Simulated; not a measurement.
# CaSnO3 (Megawite): the LDA gap against the k mesh of the density

How far can the k mesh of the density be lowered for the gap of CaSnO3 (Megawite)?

Method: DFT, LDA, plane waves, PAW.

Report form: the programs' logs are mostly left out.

## 1. The structure

The structure is orthorhombic, space group Pnma (No. 62). Conventional cell: a = 5.681 Å, b = 7.906 Å, c = 5.532 Å, α = 90.00°, β = 90.00°, γ = 90.00°. Ca has 8 O at 2.34 to 2.79 Å nearest. Nearest to Sn lie 6 O at 2.06 Å. O has 2 Sn at 2.06 Å and 2 Ca at 2.34 to 2.41 Å nearest. Nearest to O lie 2 Sn at 2.06 Å and 3 Ca at 2.36 to 2.79 Å. Farther neighbours and most contacts between anions are not listed.

The cell and positions come from the Crystallography Open Database and are kept as given unless a step says otherwise. The default PAW set here is soft_2. Its files were made with PBE.

## 2. k mesh of the density: 2×2×2

Contents of input.yaml:

```yaml
crystal:
  lattice:
    - [5.681, 0.0, 0.0]
    - [0.0, 7.906, 0.0]
    - [0.0, 0.0, 5.532]
  atoms:
    - { symbol: Ca, position: [0.0509, 0.25, 0.9869] }
    - { symbol: Ca, position: [0.9491, 0.75, 0.0131] }
    - { symbol: Ca, position: [0.4491, 0.75, 0.4869] }
    - { symbol: Ca, position: [0.5509, 0.25, 0.5131] }
    - { symbol: Sn, position: [0.5, 0.0, 0.0] }
    - { symbol: Sn, position: [0.5, 0.5, 0.0] }
    - { symbol: Sn, position: [0.0, 0.0, 0.5] }
    - { symbol: Sn, position: [0.0, 0.5, 0.5] }
    - { symbol: O, position: [0.4615, 0.25, 0.0994] }
    - { symbol: O, position: [0.5385, 0.75, 0.9006] }
    - { symbol: O, position: [0.0385, 0.75, 0.5994] }
    - { symbol: O, position: [0.9615, 0.25, 0.4006] }
    - { symbol: O, position: [0.2981, 0.0514, 0.6992] }
    - { symbol: O, position: [0.7019, 0.5514, 0.3008] }
    - { symbol: O, position: [0.2019, 0.9486, 0.1992] }
    - { symbol: O, position: [0.7981, 0.4486, 0.8008] }
    - { symbol: O, position: [0.7019, 0.9486, 0.3008] }
    - { symbol: O, position: [0.2981, 0.4486, 0.6992] }
    - { symbol: O, position: [0.7981, 0.0514, 0.8008] }
    - { symbol: O, position: [0.2019, 0.5514, 0.1992] }
kpoints:
  mp_grid: { grid: [2, 2, 2] }
  band_path:
    path:
      - [0.0, 0.0, 0.0]
      - [0.5, 0.0, 0.0]
      - [0.5, 0.5, 0.0]
      - [0.0, 0.5, 0.0]
      - [0.0, 0.0, 0.5]
      - [0.5, 0.0, 0.5]
      - [0.5, 0.5, 0.5]
      - [0.0, 0.5, 0.5]
    npoints: 1
hamiltonian:
  xc: lda
scf:
  occupations: { method: fixed }
  n_extra_bands: 10
output:
  eigenvalues: true
```

Started as:

```sh
dft run input.yaml --threads 24 --pin off --max-ram 82944MiB --backend cuda --events-out ev --progress --plain --runs-dir out --devices 1 --max-vram 78GiB
```

It took 1 s on 1 × NVIDIA GB200 (shared by 2 runs) with 24 threads of Arm Neoverse V2, shared host; peak memory 1.1 GiB.

Numbers from this step:

```
gap                  : 2.523 eV
valence top at       : U
conduction bottom at : Γ
least direct gap     : 2.633 eV
```

The gap is indirect, with the least direct gap 0.11 eV higher.

## 3. k mesh of the density: 4×4×4 (the default)

input.yaml: that of step 2 with these lines changed.

```diff
@@ -27,14 +27,10 @@
 kpoints:
-  mp_grid: { grid: [2, 2, 2] }
+  mp_grid: { grid: [4, 4, 4] }
   band_path:
     path:
-      - [0.0, 0.0, 0.0]
-      - [0.5, 0.0, 0.0]
-      - [0.5, 0.5, 0.0]
-      - [0.0, 0.5, 0.0]
-      - [0.0, 0.0, 0.5]
-      - [0.5, 0.0, 0.5]
-      - [0.5, 0.5, 0.5]
-      - [0.0, 0.5, 0.5]
-    npoints: 1
+      - [[0.0, 0.0, 0.0], [0.5, 0.0, 0.0], [0.5, 0.5, 0.0], [0.0, 0.5, 0.0], [0.0, 0.0, 0.0], [0.0, 0.0, 0.5], [0.5, 0.0, 0.5], [0.5, 0.5, 0.5], [0.0, 0.5, 0.5], [0.0, 0.0, 0.5]]
+      - [[0.5, 0.0, 0.0], [0.5, 0.0, 0.5]]
+      - [[0.0, 0.5, 0.0], [0.0, 0.5, 0.5]]
+      - [[0.5, 0.5, 0.0], [0.5, 0.5, 0.5]]
+    npoints: 10
 hamiltonian:
@@ -42,3 +38,3 @@
 scf:
-  occupations: { method: fixed }
+  occupations: { method: fermi_dirac, width: 0.02 }
   n_extra_bands: 10
```

Wall time 2.8 s (1 × NVIDIA GB200 (shared by 2 runs) with 24 threads); peak memory 1.2 GiB; 5.8 s of CPU time.

This step gave:

```yaml
gap: 2.525 eV
valence_top_at: U
conduction_bottom_at: Γ
least_direct_gap: 2.637 eV
```

The gap is 2.525 eV, +0.002 eV from the run before at this level.

## 4. k mesh of the density: 6×4×6

input.yaml, the sections that differ from step 3:

```yaml
kpoints:
  mp_grid: { grid: [6, 4, 6] }
  band_path:
    path:
      - [0.0, 0.0, 0.0]
      - [0.5, 0.0, 0.0]
      - [0.5, 0.5, 0.0]
      - [0.0, 0.5, 0.0]
      - [0.0, 0.0, 0.5]
      - [0.5, 0.0, 0.5]
      - [0.5, 0.5, 0.5]
      - [0.0, 0.5, 0.5]
    npoints: 1
scf:
  occupations: { method: fixed }
  n_extra_bands: 10
# crystal, hamiltonian, output: as in step 3
```

Run time: 1.7 s. Hardware: 1 × NVIDIA GB200 (shared by 2 runs) with 24 threads; peak memory 1.1 GiB; 4 s of CPU time.

This step gave:

```yaml
gap: 2.525 eV
valence_top_at: U
conduction_bottom_at: Γ
least_direct_gap: 2.637 eV
```

The gap is 2.525 eV, as in the run before at this level.

## 5. The series

Differences are against the last row; a negative gap means that bands overlap, and a run with a band path holds that path's time. Times are wall times on 1 × NVIDIA GB200 (shared by 2 runs) with 24 threads of Arm Neoverse V2, shared host, good to a factor of about two.

```
k mesh of the density  gap (eV)  direct gap (eV)  gap error (eV)  energy error (meV/atom)  irreducible k   time
                2×2×2     2.523            2.633          −0.002                     +2.2              8    1 s
                4×4×4     2.525            2.637          +0.000                     +0.1             27  2.8 s
                6×4×6     2.525            2.637          +0.000                     +0.0             48  1.7 s
```

## 6. Outcome

| Property | Result |
| --- | --- |
| 2×2×2 | 2.523 eV |
| 4×4×4 | 2.525 eV |
| 6×4×6 | 2.525 eV |

What this shows: The gap holds to 0.02 eV from 2×2×2 on, the cheapest setting tried. At 2×2×2 the gap is off by −0.002 eV and the energy by +2 meV/atom. The gap is read over the mesh and added points near the edges, so meshes differ mainly through the density and, for a hybrid, the exchange operator.

[Paths, hosts, dates, memory and timing lines, banners, echoed tables and standing remarks are left out of the program output.]

[Logs are printed without paths, hosts, clocks, repeated set-up lines and the standing remarks that a program may print on its own settings, such as how far it seeks lower states.]

[Runs of the session that timed out or met a known fault of the program may be left out.]

[Cells called generated may have been cut or substituted from an entry of the Crystallography Open Database or the Materials Project.]

[Hosts, paths, dates, database ids (printed as entryN), source tags and the programs' standing remarks are cut or masked in the printed files.]
